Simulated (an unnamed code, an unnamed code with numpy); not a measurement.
# CaS (Oldhamite): band edges against volume, part 3 of 3

How does the volume move the gap of CaS (Oldhamite)?

unnamed code; DFT PBE, scalar-relativistic, plane waves, PAW.

So far, gap on the ground-state mesh (eV): step 2 (run at the given cell) 2.35; step 5 (smearing width 0.01 eV, V/V0 1.06) 2.47; step 8 (smearing width 0.01 eV, V/V0 1.03) 2.42; step 11 (smearing width 0.01 eV, V/V0 0.97) 2.28; step 14 (smearing width 0.01 eV, V/V0 0.94) 2.20.

The database entry behind the starting cell differs from later determinations by our own check (0.1 to 0.3 % short, probably kX units), so it need not match the best structure at ambient conditions.

### Step 17. Curvature at the band edges, V/V0 0.9

input.yaml

```yaml
crystal:
  lattice:
    - [0.0, 2.7448863204, 2.7448863204]
    - [2.7448863204, 0.0, 2.7448863204]
    - [2.7448863204, 2.7448863204, 0.0]
  atoms:
    - { symbol: Ca, position: [0.0, 0.0, 0.0] }
    - { symbol: S, position: [0.5, 0.5, 0.5] }
kpoints:
  mp_grid: { grid: [8, 8, 8] }
hamiltonian:
  xc: pbe
scf:
  occupations: { method: gaussian, width: 0.01 }
  n_extra_bands: 8
output:
  eigenvalues: true
  eigenstates:
    kpoints:
      - [0.0, -0.5, -0.5]
      - [0.0, -0.496505102, -0.496505102]
      - [0.003494898, -0.5, -0.496505102]
      - [0.003494898, -0.496505102, -0.5]
      - [0.002471266, -0.497528734, -0.495057468]
      - [-0.002471266, -0.497528734, -0.5]
      - [0.002471266, -0.495057468, -0.497528734]
      - [-0.002471266, -0.5, -0.497528734]
      [... 98 more points cut here ...]
checkpoint:
  read: start.run
  write: ck
  compress: false
  write_wavefunctions: false
  write_every: 100000
```

Started as:

```sh
dft run input.yaml --threads 4 --pin off --max-ram 8192MiB --backend cpu --events-out ev --progress --plain --runs-dir out
```

Numbers of over 12 decimals in the logs are rounded to 6 here.

The log of the run:

```text
[...]
Crystal: 2 atoms, lattice volume = 41.362 Å³
Basis set: ecut = 420 eV, 869 PW (Γ)
Bands: 16, of which v1, the nominal top of the filled ones, is band 8 counted from 1 (7 counted from 0)
Symmetry: 48 space group operations
[...]
k-points: 29 of 512
[...]
--- Band table (eV; the first three rows and the last of 29) ---
  k-point 0: bands = [... 4 lower, -4.5266, 7.1808, 7.1808, 7.1808, 11.2928, 11.2928, 11.2928, 11.9812, ... 4 higher]
  k-point 1: bands = [... 4 lower, -4.3852, 6.4509, 6.8984, 6.8984, 11.3625, 11.5567, 11.5567, 12.4737, ... 4 higher]
  k-point 2: bands = [... 4 lower, -4.0257, 5.1449, 6.3608, 6.3608, 11.5356, 12.2254, 12.2254, 13.6799, ... 4 higher]
  k-point 28: bands = [... 4 lower, -3.6073, 5.1930, 5.1930, 5.3974, 12.1010, 12.1010, 13.5042, 14.0739, ... 4 higher]
[key lines of the parts left out:]
SCF converged after 3 iterations
Free energy (F): -2723.134588 eV
Fermi energy:    8.216617 eV
```

Wall time 0.8 s (4 threads of Arm Neoverse V2, shared host); peak memory 0.27 GiB.

Principal masses from central differences at 0.008 and 0.03 1/Å; none where several bands meet, where no mass tensor could be fitted or where the gap at the point is too small for a parabola. Band extrema:

```csv
band,point,k1,k2,k3,valleys in the zone,degeneracy,E - E_VBM (eV),direct gap there (eV),m1 (m_e),m2 (m_e),m3 (m_e),DOS mass of one valley (m_e),conductivity mass (m_e),non-parabolicity (1/eV)
conduction,X,0,-0.5,-0.5,3,1,2.072,2.953,0.277,0.277,1.38,0.473,0.378,-
valence,Γ,0,0,0,1,3,0,4.112,-,-,-,-,-,-
```

At V/V0 = 0.9 the gap is 2.07 eV, from Γ to X, against 2.20 eV (Γ to X) at 0.94.

### Step 18. Another volume, V/V0 0.85

The next volume of the series.

The cell differs from the one that the last finished run ended in (a 3.882 → 3.809 Å, b 3.882 → 3.809 Å, c 3.882 → 3.809 Å).

input.yaml

```yaml
crystal:
  lattice:
    - [0.0, 2.6930835983, 2.6930835983]
    - [2.6930835983, 0.0, 2.6930835983]
    - [2.6930835983, 2.6930835983, 0.0]
  atoms:
    - { symbol: Ca, position: [0.0, 0.0, 0.0] }
    - { symbol: S, position: [0.5, 0.5, 0.5] }
kpoints:
  mp_grid: { grid: [8, 8, 8] }
hamiltonian:
  xc: pbe
scf:
  occupations: { method: gaussian, width: 0.02 }
output:
  forces: true
  stress: true
  eigenvalues: true
```

The log of the run:

```text
[...]
Crystal: 2 atoms, lattice volume = 39.064 Å³
Basis set: ecut = 420 eV, 749 PW (Γ), exchange–correlation on 54×54×54 points (8 copies of the dense FFT grid, shifted against one another)
Bands: 12, of which v1, the nominal top of the filled ones, is band 8 counted from 1 (7 counted from 0)
Symmetry: 48 space group operations
[...]
k-points: 29 of 512
[...]
--- Band table (eV; the first three rows and the last of 29) ---
  k-point 0: bands = [... 4 lower, -4.0581, 7.8713, 7.8713, 7.8713, 11.9239, 11.9239, 11.9239, 12.6683]
  k-point 1: bands = [... 4 lower, -3.8948, 7.1000, 7.5519, 7.5519, 12.0239, 12.2081, 12.2081, 13.2129]
  k-point 2: bands = [... 4 lower, -3.4798, 5.7135, 6.9564, 6.9564, 12.2352, 12.9271, 12.9271, 14.5315]
  k-point 28: bands = [... 4 lower, -3.0342, 5.7731, 5.7731, 5.9499, 12.8196, 12.8196, 14.3569, 15.0049]
[key lines of the parts left out:]
SCF converged after 6 iterations
Free energy (F): -2722.971008 eV
Fermi energy:    8.813038 eV
P = ⅓ Tr σ = 14.4059 GPa (144.059 kbar)
```

The job ended after 0.33 s (4 threads; peak memory 0.28 GiB; 0.92 s of CPU time).

The run ends at a pressure of 14.41 GPa.

### Step 19. Bands over the whole zone, band mesh 16×16×16, V/V0 0.85

input.yaml, the sections that differ from step 18:

```yaml
kpoints:
  mp_grid: { grid: [8, 8, 8] }
  band_path:
    path:
      - [[0.0, 0.0, 0.0], [0.5, 0.0, 0.5], [0.625, 0.25, 0.625]]
      - [[0.375, 0.375, 0.75], [0.0, 0.0, 0.0], [0.5, 0.5, 0.5], [0.5, 0.25, 0.75], [0.5, 0.0, 0.5]]
    npoints: 8
scf:
  occupations: { method: gaussian, width: 0.01 }
  n_extra_bands: 8
output:
  eigenvalues: true
  boltztrap: { nscf_kmesh: [16, 16, 16] }
checkpoint:
  read: start.run
  write: ck
  compress: false
  write_wavefunctions: false
  write_every: 100000
# crystal, hamiltonian: as in step 18
```

The log of the run:

```text
[...]
Crystal: 2 atoms, lattice volume = 39.064 Å³
Basis set: ecut = 420 eV, 749 PW (Γ)
Bands: 16, of which v1, the nominal top of the filled ones, is band 8 counted from 1 (7 counted from 0)
Symmetry: 48 space group operations
[...]
k-points: 29 of 512
[...]
--- Band table (eV; the first three rows and the last of 29) ---
  k-point 0: bands = [... 4 lower, -4.0581, 7.8713, 7.8713, 7.8713, 11.9239, 11.9239, 11.9239, 12.6683, ... 4 higher]
  k-point 1: bands = [... 4 lower, -3.8948, 7.1000, 7.5519, 7.5519, 12.0240, 12.2081, 12.2081, 13.2129, ... 4 higher]
  k-point 2: bands = [... 4 lower, -3.4798, 5.7135, 6.9564, 6.9564, 12.2352, 12.9271, 12.9271, 14.5315, ... 4 higher]
  k-point 28: bands = [... 4 lower, -3.0342, 5.7731, 5.7731, 5.9499, 12.8196, 12.8196, 14.3569, 15.0049, ... 4 higher]
[key lines of the parts left out:]
SCF converged after 3 iterations
Free energy (F): -2722.971019 eV
Fermi energy:    8.813034 eV
```

Wall time 1 s (4 threads); peak memory 0.28 GiB.

Electronic bands along the path, in eV, zero at the Fermi level of the run; v1 is the highest filled band, c1 the lowest empty one:

```
    point     v3     v2     v1    c1    c2    c3    c4
        Γ  -0.94  -0.94  -0.94  3.11  3.11  3.11  3.85
  halfway  -3.32  -1.59  -1.59  1.82  4.34  5.03  5.35
        X  -3.55  -1.86  -1.86  0.94  4.91  5.91  6.49
  halfway  -3.49  -2.35  -1.97  1.47  5.26  6.19  6.35
        U  -3.31  -3.20  -2.21  2.60  5.90  6.01  6.13
jump to K  -3.31  -3.20  -2.21  2.60  5.90  6.01  6.13
  halfway  -3.46  -2.16  -2.05  3.78  4.08  4.71  5.29
        Γ  -0.94  -0.94  -0.94  3.11  3.11  3.11  3.85
  halfway  -3.10  -1.86  -1.86  3.42  4.11  4.11  5.72
        L  -4.66  -2.48  -2.48  4.57  5.68  5.75  5.75
  halfway  -4.09  -2.79  -2.44  4.23  4.60  6.06  6.58
        W  -3.04  -3.04  -2.86  4.01  4.01  5.54  6.19
  halfway  -3.43  -2.40  -2.37  1.97  5.30  5.88  6.33
        X  -3.55  -1.86  -1.86  0.94  4.91  5.91  6.49
```

The electronic bands as a text plot (rows in eV, shown from -4.7 to 4.4 only):

```
    4.2 |+++++++              +++++++++++   +   +    ++++++
    3.8 |++++              +    ++++++++   + +++
    3.4 | +                      +++++   ++++              +
    3.0 |++                        ++++++++                 +
    2.7 |  ++             +
    2.3 |    +           +
    1.9 |     ++                                             +
    1.5 |       ++     ++                                     +
    1.2 |         +++ +                                        ++
    0.8 |            +
    0.4 |
    0.0 |
   -0.3 |
   -0.7 |
   -1.1 |****                        ******
   -1.5 | *  ***                 *****     *
   -1.8 |       *********        ****    ** *                  **
   -2.2 |  **          * ***  ***          * ***             **
   -2.6 |    *          *   ****                **********  *
   -3.0 |                * ***   **         *         ******
   -3.3 |     **       ****     *                       ** *****
   -3.7 |       *******    *  **             **        *        *
   -4.1 |                   **                 *      *
   -4.5 |                                       ******
         Γ           X  U|K            Γ         L        W     X
```

The path shows an indirect gap of 1.88 eV (valence top at Γ, conduction bottom at X). The least direct gap is 2.80 eV.

### Step 20. Curvature at the band edges, V/V0 0.85

input.yaml, the sections that differ from step 19:

```yaml
kpoints:
  mp_grid: { grid: [8, 8, 8] }
output:
  eigenvalues: true
  eigenstates:
    kpoints:
      - [0.0, -0.5, -0.5]
      - [0.0, -0.496571059, -0.496571059]
      - [0.003428941, -0.5, -0.496571059]
      - [0.003428941, -0.496571059, -0.5]
      - [0.002424627, -0.497575373, -0.495150746]
      - [-0.002424627, -0.497575373, -0.5]
      - [0.002424627, -0.495150746, -0.497575373]
      - [-0.002424627, -0.5, -0.497575373]
      [... 98 more points cut here ...]
# crystal, hamiltonian, scf, checkpoint: as in step 19
```

The log of the run:

```text
[...]
Crystal: 2 atoms, lattice volume = 39.064 Å³
Basis set: ecut = 420 eV, 749 PW (Γ)
Bands: 16, of which v1, the nominal top of the filled ones, is band 8 counted from 1 (7 counted from 0)
Symmetry: 48 space group operations
[...]
k-points: 29 of 512
[...]
--- Band table (eV; the first three rows and the last of 29) ---
  k-point 0: bands = [... 4 lower, -4.0581, 7.8713, 7.8713, 7.8713, 11.9239, 11.9239, 11.9239, 12.6683, ... 4 higher]
  k-point 1: bands = [... 4 lower, -3.8948, 7.1000, 7.5519, 7.5519, 12.0240, 12.2081, 12.2081, 13.2129, ... 4 higher]
  k-point 2: bands = [... 4 lower, -3.4798, 5.7135, 6.9564, 6.9564, 12.2352, 12.9271, 12.9271, 14.5315, ... 4 higher]
  k-point 28: bands = [... 4 lower, -3.0342, 5.7731, 5.7731, 5.9499, 12.8196, 12.8196, 14.3569, 15.0049, ... 4 higher]
[key lines of the parts left out:]
SCF converged after 3 iterations
Free energy (F): -2722.971019 eV
Fermi energy:    8.813034 eV
```

It took 0.79 s on 4 threads; peak memory 0.27 GiB.

At V/V0 = 0.85 the gap is 1.88 eV, from Γ to X, against 2.07 eV (Γ to X) at 0.9.

### Step 21. The series

This step: DFT PBE, scalar-relativistic, plane waves, PAW (unnamed code with numpy post-processing).

Series, by row:

```csv
V/V0,pressure (GPa),gap (eV),VBM,CBM,electron conductivity mass (m_e),hole conductivity mass (m_e)
1.06,-2.32,2.471,Γ,X,0.443,0.946
1.03,-0.88,2.415,Γ,X,0.432,0.906
0.97,2.75,2.279,Γ,X,0.408,0.83
0.94,5.02,2.197,Γ,X,0.395,0.791
0.9,8.66,2.072,Γ,X,0.378,0.739
0.85,14.41,1.883,Γ,X,0.35,0.675
```

Gap against pressure:

```csv
pressure (GPa),gap (eV)
-2.32,2.47
-0.88,2.42
2.75,2.28
5.02,2.20
8.66,2.07
14.41,1.88
```

### Step 22. Outcome

| Property | Result |
| --- | --- |
| V/V0, first and last | 1.06 and 0.85 |
| pressure (GPa), first and last | -2.32 and 14.41 |
| gap (eV), first and last | 2.471 and 1.883 |
| electron conductivity mass (m_e), first and last | 0.443 and 0.35 |
| hole conductivity mass (m_e), first and last | 0.946 and 0.675 |

In words: A parabola through the 4 points from -2.3 to 5.0 GPa with the conduction minimum at X gives a gap of 2.38 eV and a slope of -38 meV/GPa at zero pressure. The gap narrows with pressure over the whole range. A real crystal may change phase within this range. Semilocal functionals usually give gaps that are too small, and light masses that are too light along with them. Without spin–orbit coupling the valence top is threefold; the coupling would split off one band and change the heavy-hole masses.

[Launcher and loader lines and one remark on files are left out of these logs.]

[Logs are printed without paths, hosts, clocks, repeated set-up lines and the standing remarks that a program may print on its own settings, such as how far it seeks lower states.]

[Hosts, paths, dates, database ids (printed as entryN), source tags and the programs' standing remarks are cut or masked in the printed files.]
